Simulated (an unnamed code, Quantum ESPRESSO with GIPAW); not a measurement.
# C_Q, η_Q and the second-order shift of 23Na in NaOH

A plane-wave PAW calculation (PBEsol, the unnamed code) gives this electric field gradient, in 10²¹ V/m² and Cartesian axes, at one Na site of NaOH (atom 1; NaO6; site symmetry 2):

```
      0.1050        0.0000        0.0000
      0.0000        0.0377        0.2250
      0.0000        0.2250       -0.1426
```

23Na has spin 3/2, Q = 0.104 barn and |γ|/2π = 11.2688 MHz/T. The cell is the Pbcm form of a database entry, atoms relaxed, static and at 0 K. The PAW files were made for PBE.

**Task.** Find C_Q, η_Q and ν_Q, and the shift and width of the central transition under fast MAS at 11.7 T and 18.8 T.

1. The tensor is symmetric and traceless. Its eigenvalues, ordered by size, are V_xx = 0.1050, V_yy = 0.1899 and V_zz = -0.2948.

2. η_Q = (V_xx − V_yy)/V_zz = 0.288.

3. C_Q = eQV_zz/h. One unit of 10²¹ V/m² with one barn gives 24.18 MHz, so C_Q = 24.18 × 0.104 × −0.2948 = -0.741 MHz. A spectrum shows its size, not its sign.

4. ν_Q = 3C_Q/[2I(2I−1)] = 0.371 MHz in size, and P_Q = |C_Q|√(1 + η²/3) = 0.752 MHz.

5. The resonances lie at ν0 = 131.85 and 211.85 MHz, so ν_Q/ν0 is 0.003 at most and second order holds. The centre of gravity moves by δ_Q = −(3/40)(P_Q/ν0)² F × 10⁶ ppm, with F = [I(I+1) − 3/4]/[I²(2I−1)²] = 0.3333: -0.812 ppm at 11.7 T and -0.315 ppm at 18.8 T.

6. Summing the second-order term over orientations gives a full width of 1.86 ppm (0.25 kHz) and 0.720 ppm (0.15 kHz). In ppm both fall as 1/B²: (11.7/18.8)² = 0.387. The spinning rate must pass the static width for this shape to show cleanly.

The run (unnamed code, SCF and fields at the nuclei, PBEsol, NaHO, 12 atoms, k-mesh 6×3×3, cutoff 420 eV) took 1.2 s on 4 threads of Arm Neoverse V2, shared host.

[Banner, clock, file and message-heading lines were taken out of the pw.x and gipaw.x logs.]

[Logs are printed without paths, hosts, clocks, repeated set-up lines and the standing remarks that a program may print on its own settings, such as how far it seeks lower states.]

[Hosts, paths, dates, database ids (printed as entryN), source tags and the programs' standing remarks are cut or masked in the printed files.]

[This study's Quantum ESPRESSO runs used a patched development version (8.0dev).]
